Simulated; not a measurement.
# Magnetic state of hypothetical NaMnI3 from several starts

Aim: find out whether hypothetical NaMnI3 carries moments, and which collinear order costs least.

Program: an electronic-structure code. Level of theory: PBE with U = 4 eV on Mn d; plane-wave spin-polarised DFT, collinear, default PAW files, relaxation of atoms and cell. Results are calculated unless marked as measured.

This is a report of a sequence of runs, with most program output left out.

In doubt: warnings of the run leave room for a lower electronic state (step 2), so energies may not be the lowest and differences between runs may mislead; couplings from runs with rigid moments are approximate, which bears on exchange couplings and what follows from them.

### Step 1. Set-up

Symmetry: Pm-3m, No. 221, cubic system. The conventional cell has a = 4.330 Å, b = 4.330 Å, c = 4.330 Å, α = 90.00°, β = 90.00°, γ = 90.00°. Nearest to Na lie 12 I at 3.06 Å. Mn has 6 I at 2.17 Å nearest. Nearest to I lie 2 Mn at 2.17 Å and 8 I at 3.06 Å and 4 Na at 3.06 Å. invented: RbMnF3 (Pm-3m) with Na for Rb, I for F. Farther neighbours and most contacts between anions are not listed.

### Step 2. Coarse relaxation

Lattice and positions are set free, within the symmetry that the program keeps.

File input.yaml:

```yaml
crystal:
  lattice:
    - [4.330205, 0.0, 0.0]
    - [0.0, 4.330205, 0.0]
    - [0.0, 0.0, 4.330205]
  atoms:
    - { symbol: Na, position: [0.0, 0.0, 0.0] }
    - { symbol: Mn, position: [0.5, 0.5, 0.5], spin: 4.5 }
    - { symbol: I, position: [0.5, 0.0, 0.5] }
    - { symbol: I, position: [0.5, 0.5, 0.0] }
    - { symbol: I, position: [0.0, 0.5, 0.5] }
magnetization:
  spin_polarized: true
kpoints:
  mp_grid: { grid: [4, 4, 4] }
hamiltonian:
  xc: pbe
  hubbard: { sites: [{ species: Mn, l: d, u_eff: 4.0 }] }
scf:
  occupations: { method: fermi_dirac, width: 0.05 }
  lower_state_search: "off"
relax:
  adjacent_minimum: "off"
  f_tol: 0.05
  max_steps: 40
  cell: { stress_tol: 0.5 }
```

Started as:

```
dft run input.yaml --threads 2 --pin off --max-ram 5120MiB --backend cpu --events-out ev --progress --plain --runs-dir out
```

Wall time 67 s (2 threads of Arm Neoverse V2, shared host); peak memory 0.64 GiB.

Relaxation path:

| step | energy less that of the first step (eV) | largest force component (eV/Å) | pressure (GPa) | volume (Å³) |
| --- | --- | --- | --- | --- |
| 1 | 0.0000 | 0.0000 | 102.83 | 81.19 |
| 2 | -6.2404 | 0.0000 | 62.69 | 93.66 |
| 3 | -10.9847 | 0.0000 | 45.14 | 107.33 |
| 4 | -14.2073 | 0.0000 | 24.90 | 122.28 |
| 5 | -15.9426 | 0.0000 | 9.71 | 138.56 |
| 6 | -16.2386 | 0.0000 | -2.28 | 151.42 |
| 7 | -16.2563 | 0.0000 | 0.17 | 148.80 |
| 8* | -17.3704 | 0.0000 | 11.14 | 148.80 |
| 9 | -18.0235 | 0.0000 | 6.93 | 160.58 |
| 10 | -18.5648 | 0.0000 | 2.46 | 180.03 |
| 11 | -18.6753 | 0.0000 | 0.49 | 192.85 |
| 12* | -18.6889 | 0.0000 | 0.63 | 192.85 |
| 13 | -18.6992 | 0.0000 | 0.05 | 198.12 |
| 14* | -18.6998 | 0.0000 | 0.05 | 198.12 |

Relaxation steps marked * repeat the geometry before them on a plane-wave basis chosen anew for their cell, so energy and pressure can jump there.

Forces are held to the 48 operations that the run works with; a distortion that breaks them can't arise in this run.

| cell as run | before | after | change |
| --- | --- | --- | --- |
| a (Å) | 4.330 | 5.830 | +34.6 % |
| b (Å) | 4.330 | 5.830 | +34.6 % |
| c (Å) | 4.330 | 5.830 | +34.6 % |
| volume (Å³/atom) | 16.24 | 39.62 | +144.0 % |

Final coordinates:

```xyz
5
Lattice="5.8297 0.0000 0.0000 0.0000 5.8297 0.0000 0.0000 0.0000 5.8297" Properties=species:S:1:pos:R:3 pbc="T T T"
Na    0.0000    0.0000    0.0000
Mn    2.9148    2.9148    2.9148
I     2.9148    0.0000    2.9148
I     2.9148    2.9148    0.0000
I     0.0000    2.9148    2.9148
```

The relaxation ends with a pressure of 0.05 GPa.

### Step 3. Relaxing the structure

This relaxation starts from the cell in which the run before ended, with a plane-wave basis chosen for that cell.

input.yaml, the sections that differ from step 2:

```yaml
crystal:
  lattice:
    - [5.82966119, 0.0, 0.0]
    - [0.0, 5.82966119, 0.0]
    - [0.0, 0.0, 5.82966119]
  atoms:
    - { symbol: Na, position: [0.0, 0.0, 0.0] }
    - { symbol: Mn, position: [0.5, 0.5, 0.5], spin: 4.5 }
    - { symbol: I, position: [0.5, 0.0, 0.5] }
    - { symbol: I, position: [0.5, 0.5, 0.0] }
    - { symbol: I, position: [0.0, 0.5, 0.5] }
kpoints:
  mp_grid: { grid: [6, 6, 6] }
relax:
  adjacent_minimum: "off"
  f_tol: 0.01
  max_steps: 60
  cell: {}
# magnetization, hamiltonian, scf: as in step 2
```

The job ended after 22 s (2 threads; peak memory 0.73 GiB; 43 s of CPU time).

Little changed from the start: no atom moved by 0.005 Å and no cell edge by 0.1 %.

### Step 4. Start 1: ferro +

The density is converged from the given moments; the state reached depends on that start.

All moments start parallel, the simplest order.

Changes to input.yaml since step 3:

```diff
@@ -20,7 +20,11 @@
   occupations: { method: fermi_dirac, width: 0.05 }
-  lower_state_search: "off"
-relax:
-  adjacent_minimum: "off"
-  f_tol: 0.01
-  max_steps: 60
-  cell: {}
+checkpoint:
+  write: ground.run
+  compress: false
+  write_wavefunctions: false
+  write_every: 100000
+output:
+  write_density: true
+  write_potential: true
+  elf: true
+  volumetric_format: npy
```

Elapsed: 16 s, on 2 threads; peak memory 0.67 GiB.

Site moment by atom:

| atom | site moment (μB) |
| --- | --- |
| Na1 | 0.00 |
| Mn2 | 4.66 |
| I3 | 0.02 |
| I4 | 0.02 |
| I5 | 0.02 |

The run ends ferromagnetic, with moments up to 4.66 μB.

Spin density in the ac plane at fractional y = 0.500, with atoms of Mn and I within 0.2 Å of it.

Ten even steps from '0' (0.0 e/Å³) to '9' (7.7 e/Å³), each cell a mean:
```
0000000000000000
0000000000000000
0000000000000000
0000000000000000
0000000000000000
0000000000000000
0000000231000000
0000001693000000
0000001462000000
0000000110000000
0000000000000000
0000000000000000
0000000000000000
0000000000000000
0000000000000000
0000000000000000
```
Columns run along a (5.8 Å), rows up along c (5.8 Å). Atoms in or near the plane, at fractional coordinates: Mn at (0.50, 0.50), I at (0.50, 0.00), I at (0.00, 0.50).

Valence density in the ac plane at fractional y = 0.500, with atoms of Mn and I within 0.2 Å of it. It is the smooth field of the valence electrons, not physical close to the nuclei.

Ten steps, logarithmic in the rise over the least value, from '_' (0 e/Å³) to '@' (24 e/Å³), each cell a mean:
```
________..::++%%%%##--::________
________..::--++++==::..________
__________..::::::::..__________
____________..........__________
::....________......________..::
==--::..____..----::..__....::--
##++--::....==####++::....::==##
@@##==::..::++@@@@##--....::++%%
%%##--::....++%%@@##--....::++%%
++==::......::++++==..__..::--++
::::....____....::..______..::::
....________........________....
__________....::::::..__________
__________..::--==--::..________
________..::==####++--..________
________..::++%%@@##==::________
```
Columns run along a (5.8 Å), rows up along c (5.8 Å). Atoms in or near the plane, at fractional coordinates: Mn at (0.50, 0.50), I at (0.50, 0.00), I at (0.00, 0.50).

ELF in the ac plane at fractional y = 0.500, with atoms of Mn and I within 0.2 Å of it. It is the smooth field of the valence electrons, not physical close to the nuclei.

Ten even steps from '_' (0.01) to '@' (0.87), each cell a mean:
```
____..++%%%%**::::==##%%##--____
______::##%%##++++**##%%++..____
==::____--############++::__..--
%%**--....--++******==::__::++##
%%%%##==....::::::::....::++%%%%
**####**--....::--::....==######
--++####==..--**##++::::**##**==
==--**##==..++@@@@##--::**##++::
::==**##==..==%%@@**::::**##++::
++**####--..::==++--..::++####**
##%%##++::..............--##%%%%
%%%%++::..::--======--....--##%%
**==..__::++########**==..__::++
..____..++####****######--____..
______==%%%%**==--++##%%**::____
____..**%%##++::==--**%%%%==____
```
Columns run along a (5.8 Å), rows up along c (5.8 Å). Atoms in or near the plane, at fractional coordinates: Mn at (0.50, 0.50), I at (0.50, 0.00), I at (0.00, 0.50).

### Step 5. Run 2 (antiferro q=(0,1/2,1/2) +−)

Wavevectors q are in fractions of the reciprocal vectors of the first cell as typed.

Opposed moments come next; the k mesh has the same density, so that energies compare.

The shells start from the occupation matrices of the lowest run so far, in the hope that the orders share one orbital state.

This order needs a doubled cell of 10 atoms.

File input.yaml:

```yaml
crystal:
  lattice:
    - [5.82966119, 0.0, 0.0]
    - [0.0, 11.65932238, 0.0]
    - [0.0, 5.82966119, 5.82966119]
  atoms:
    - { symbol: Na, position: [0.0, 0.0, 0.0] }
    - { symbol: Na, position: [0.0, 0.5, 0.0] }
    - { symbol: Mn, position: [0.5, 0.0, 0.5], spin: 4.5 }
    - { symbol: Mn, position: [0.5, 0.5, 0.5], spin: -4.5 }
    - { symbol: I, position: [0.5, 0.75, 0.5] }
    - { symbol: I, position: [0.5, 0.25, 0.5] }
    - { symbol: I, position: [0.5, 0.25, 0.0] }
    - { symbol: I, position: [0.5, 0.75, 0.0] }
    - { symbol: I, position: [0.0, 0.0, 0.5] }
    - { symbol: I, position: [0.0, 0.5, 0.5] }
magnetization:
  spin_polarized: true
kpoints:
  mp_grid: { grid: [6, 3, 6] }
hamiltonian:
  xc: pbe
  hubbard:
    occupation_matrices:
      a1_more:
        matrix:
          - [0.9946, 0.0, 0.0, 0.0, 0.0]
          - [0.0, 0.998, 0.0, 0.0, 0.0]
          - [0.0, 0.0, 0.998, 0.0, 0.0]
          - [0.0, 0.0, 0.0, 0.9946, 0.0]
          - [0.0, 0.0, 0.0, 0.0, 0.998]
      a1_less:
        matrix:
          - [0.0893, 0.0, 0.0, 0.0, 0.0]
          - [0.0, 0.0246, 0.0, 0.0, 0.0]
          - [0.0, 0.0, 0.0246, 0.0, 0.0]
          - [0.0, 0.0, 0.0, 0.0893, 0.0]
          - [0.0, 0.0, 0.0, 0.0, 0.0246]
    sites:
      - { site: 2, l: d, u_eff: 4.0, starting_ns: [{ spin: up, occupation_matrix: a1_more }, { spin: down, occupation_matrix: a1_less }] }
      - { site: 3, l: d, u_eff: 4.0, starting_ns: [{ spin: up, occupation_matrix: a1_less }, { spin: down, occupation_matrix: a1_more }] }
scf:
  occupations: { method: fermi_dirac, width: 0.05 }
  lower_state_search: "off"
checkpoint:
  write: ground.run
  compress: false
  write_wavefunctions: false
  write_every: 100000
```

Elapsed: 40 s, on 2 threads; peak memory 1.8 GiB.

Site moment by atom:

| atom | site moment (μB) |
| --- | --- |
| Na1 | 0.00 |
| Na2 | 0.00 |
| Mn3 | 4.61 |
| Mn4 | -4.61 |
| I5 | 0.00 |
| I6 | 0.00 |
| I7 | 0.00 |
| I8 | 0.00 |
| I9 | 0.01 |
| I10 | -0.01 |

The run ends antiferromagnetic, with moments up to 4.61 μB, 2.78 meV an atom below the first run in free energy.

### Step 6. Order 3, typed as antiferro q=(0,0,1/2) +−

A self-consistent run from these starting moments shows which magnetic state they lead to.

To compare like with like, the orbital state of the lowest run so far is carried over.

The cell is doubled to 10 atoms to hold this order.

This run holds the same structure in another cell (b 11.659 → 5.830 Å, c 8.244 → 11.659 Å, α 45.0 → 90.0°).

File input.yaml:

```yaml
crystal:
  lattice:
    - [5.82966119, 0.0, 0.0]
    - [0.0, 5.82966119, 0.0]
    - [0.0, 0.0, 11.65932238]
  atoms:
    - { symbol: Na, position: [0.0, 0.0, 0.0] }
    - { symbol: Na, position: [0.0, 0.0, 0.5] }
    - { symbol: Mn, position: [0.5, 0.5, 0.25], spin: 4.5 }
    - { symbol: Mn, position: [0.5, 0.5, 0.75], spin: -4.5 }
    - { symbol: I, position: [0.5, 0.0, 0.25] }
    - { symbol: I, position: [0.5, 0.0, 0.75] }
    - { symbol: I, position: [0.5, 0.5, 0.0] }
    - { symbol: I, position: [0.5, 0.5, 0.5] }
    - { symbol: I, position: [0.0, 0.5, 0.25] }
    - { symbol: I, position: [0.0, 0.5, 0.75] }
magnetization:
  spin_polarized: true
kpoints:
  mp_grid: { grid: [6, 6, 3] }
hamiltonian:
  xc: pbe
  hubbard:
    occupation_matrices:
      a1_more:
        matrix:
          - [0.9944, 0.0, 0.0, 0.0001, 0.0]
          - [0.0, 0.998, 0.0, 0.0, 0.0]
          - [0.0, 0.0, 0.998, 0.0, 0.0]
          - [0.0001, 0.0, 0.0, 0.9942, 0.0]
          - [0.0, 0.0, 0.0, 0.0, 0.998]
      a1_less:
        matrix:
          - [0.1018, 0.0, 0.0, 0.0045, 0.0]
          - [0.0, 0.0246, 0.0, 0.0, 0.0]
          - [0.0, 0.0, 0.0247, 0.0, 0.0]
          - [0.0045, 0.0, 0.0, 0.0966, 0.0]
          - [0.0, 0.0, 0.0, 0.0, 0.0246]
    sites:
      - { site: 2, l: d, u_eff: 4.0, starting_ns: [{ spin: up, occupation_matrix: a1_more }, { spin: down, occupation_matrix: a1_less }] }
      - { site: 3, l: d, u_eff: 4.0, starting_ns: [{ spin: up, occupation_matrix: a1_less }, { spin: down, occupation_matrix: a1_more }] }
scf:
  occupations: { method: fermi_dirac, width: 0.05 }
  lower_state_search: "off"
checkpoint:
  write: ground.run
  compress: false
  write_wavefunctions: false
  write_every: 100000
```

Elapsed: 48 s, on 2 threads; peak memory 2 GiB.

Site moment by atom:

| atom | site moment (μB) |
| --- | --- |
| Na1 | 0.00 |
| Na2 | 0.00 |
| Mn3 | 4.63 |
| Mn4 | -4.63 |
| I5 | 0.02 |
| I6 | -0.02 |
| I7 | 0.00 |
| I8 | 0.00 |
| I9 | 0.02 |
| I10 | -0.02 |

The run ends antiferromagnetic, with moments up to 4.63 μB, 1.96 meV an atom below the first run in free energy.

### Step 7. Run 4 (antiferro q=(1/2,1/2,1/2) +−)

To compare like with like, the orbital state of the lowest run so far is carried over.

This order needs a doubled cell of 10 atoms.

This run holds the same structure in another cell (a 5.830 → 11.659 Å, b 5.830 → 8.244 Å, c 11.659 → 8.244 Å, α 90.0 → 60.0°, β 90.0 → 45.0°, γ 90.0 → 45.0°).

input.yaml, the sections that differ from step 6:

```yaml
crystal:
  lattice:
    - [11.65932238, 0.0, 0.0]
    - [5.82966119, 5.82966119, 0.0]
    - [5.82966119, 0.0, 5.82966119]
  atoms:
    - { symbol: Na, position: [0.0, 0.0, 0.0] }
    - { symbol: Na, position: [0.5, 0.0, 0.0] }
    - { symbol: Mn, position: [0.75, 0.5, 0.5], spin: 4.5 }
    - { symbol: Mn, position: [0.25, 0.5, 0.5], spin: -4.5 }
    - { symbol: I, position: [0.0, 0.0, 0.5] }
    - { symbol: I, position: [0.5, 0.0, 0.5] }
    - { symbol: I, position: [0.0, 0.5, 0.0] }
    - { symbol: I, position: [0.5, 0.5, 0.0] }
    - { symbol: I, position: [0.5, 0.5, 0.5] }
    - { symbol: I, position: [0.0, 0.5, 0.5] }
kpoints:
  mp_grid: { grid: [3, 6, 6] }
# magnetization, hamiltonian, scf, checkpoint: as in step 6
```

Run time: 57 s. Hardware: 2 threads; peak memory 2.1 GiB; 1.9 min of CPU time.

The run ends antiferromagnetic, with moments up to 4.60 μB, 2.74 meV an atom below the first run in free energy.

### Step 8. Start 5: ferro +

An open shell under U can end in several orbital states, so this order is run again from the occupation matrices of the lowest run so far.

File input.yaml:

```yaml
crystal:
  lattice:
    - [5.82966119, 0.0, 0.0]
    - [0.0, 5.82966119, 0.0]
    - [0.0, 0.0, 5.82966119]
  atoms:
    - { symbol: Na, position: [0.0, 0.0, 0.0] }
    - { symbol: Mn, position: [0.5, 0.5, 0.5], spin: 4.5 }
    - { symbol: I, position: [0.5, 0.0, 0.5] }
    - { symbol: I, position: [0.5, 0.5, 0.0] }
    - { symbol: I, position: [0.0, 0.5, 0.5] }
magnetization:
  spin_polarized: true
kpoints:
  mp_grid: { grid: [6, 6, 6] }
hamiltonian:
  xc: pbe
  hubbard:
    occupation_matrices:
      a1_more:
        matrix:
          - [0.9944, 0.0, 0.0, 0.0001, 0.0]
          - [0.0, 0.998, 0.0, 0.0, 0.0]
          - [0.0, 0.0, 0.998, 0.0, 0.0]
          - [0.0001, 0.0, 0.0, 0.9942, 0.0]
          - [0.0, 0.0, 0.0, 0.0, 0.998]
      a1_less:
        matrix:
          - [0.1018, 0.0, 0.0, 0.0045, 0.0]
          - [0.0, 0.0246, 0.0, 0.0, 0.0]
          - [0.0, 0.0, 0.0247, 0.0, 0.0]
          - [0.0045, 0.0, 0.0, 0.0966, 0.0]
          - [0.0, 0.0, 0.0, 0.0, 0.0246]
    sites:
      - { site: 1, l: d, u_eff: 4.0, starting_ns: [{ spin: up, occupation_matrix: a1_more }, { spin: down, occupation_matrix: a1_less }] }
scf:
  occupations: { method: fermi_dirac, width: 0.05 }
  lower_state_search: "off"
checkpoint:
  write: ground.run
  compress: false
  write_wavefunctions: false
  write_every: 100000
```

The job ended after 45 s (2 threads; peak memory 1.1 GiB; 88 s of CPU time).

The run ends ferromagnetic, with moments up to 4.66 μB.

It ends on the same state as the earlier run of this order.

### Step 9. Ranking

Lowest of the starts tried; no proof of the ground state. Ranking, by row:

| typed order | final state | order kept | energy over the lowest (meV an atom) | energy (meV a magnetic atom) | largest moment (μB) | net moment (μB a cell) | atoms |
| --- | --- | --- | --- | --- | --- | --- | --- |
| antiferro q=(0,1/2,1/2) +- | antiferromagnetic | yes | 0 | 0 | 4.613 | 0 | 10 |
| antiferro q=(1/2,1/2,1/2) +- | antiferromagnetic | yes | 0.037 | 0.186 | 4.597 | 0 | 10 |
| antiferro q=(0,0,1/2) +- | antiferromagnetic | yes | 0.818 | 4.091 | 4.634 | 0 | 10 |
| ferro + | ferromagnetic | yes | 2.781 | 13.91 | 4.661 | 5 | 5 |

### Step 10. Check by the couplings

Couplings from a run on the lowest state (rigid moments), for some of the shells:

| pair | distance (Å) | mean J (meV) | range within the shell (meV) |
| --- | --- | --- | --- |
| Mn–Mn | 5.83 | -1.04 | 0.29 |
| Mn–Mn | 8.24 | -0.282 | 0.036 |

With E = −Σ J e·e over ordered pairs, summed pair by pair out to 10.10 Å, the orders cost (meV a magnetic atom):

| typed order | self-consistent | from the couplings |
| --- | --- | --- |
| antiferro q=(0,1/2,1/2) +- | 0.0 | 0.0 |
| antiferro q=(1/2,1/2,1/2) +- | 0.2 | 1.0 |
| antiferro q=(0,0,1/2) +- | 4.1 | 4.5 |
| ferro + | 13.9 | 13.8 |

### Step 11. Summary of results

* lowest state found: antiferromagnetic (typed antiferro q=(0,1/2,1/2) +−)
* largest site moment in that state: 4.61 μB
* net moment a cell in that state: 0 μB
* next state: antiferromagnetic, 0.186 meV a magnetic atom higher

**Reading.** Of the runs that finished, the antiferromagnetic state from the start «antiferro q=(0,1/2,1/2) +−» lies lowest, with moments up to 4.61 μB, 0.19 meV a magnetic atom below the next, another antiferromagnetic state. The two lowest states lie so close that the mesh, the functional or spin–orbit coupling could swap them. The moments on Mn change by no more than 2 % between the orders, so they keep their size. The couplings rank the orders as the self-consistent runs do; the largest miss is 0.801 meV, on an order at 0.186 meV. Over both relaxations the volume changed by +144.0 %. The shortest Mn–Mn distance went from 4.33 to 5.83 Å.

Caveats: Only the starts of this study were tried; further patterns, canted and longer-period orders are not in the ranking. The program's own search for lower states was off in the run that this rests on. The compound is invented; its stability against other structures was not tested.

[Logs and program files are shortened in this print: banners, set-up blocks, solver, clock and traceback lines can be left out without a mark of their own.]

[Logs are printed without paths, hosts, clocks, repeated set-up lines and the standing remarks that a program may print on its own settings, such as how far it seeks lower states.]

[Hosts, paths, dates, database ids (printed as entryN), source tags and the programs' standing remarks are cut or masked in the printed files.]

[Where a cell is said to come from a database of computed structures, the database is the Materials Project.]
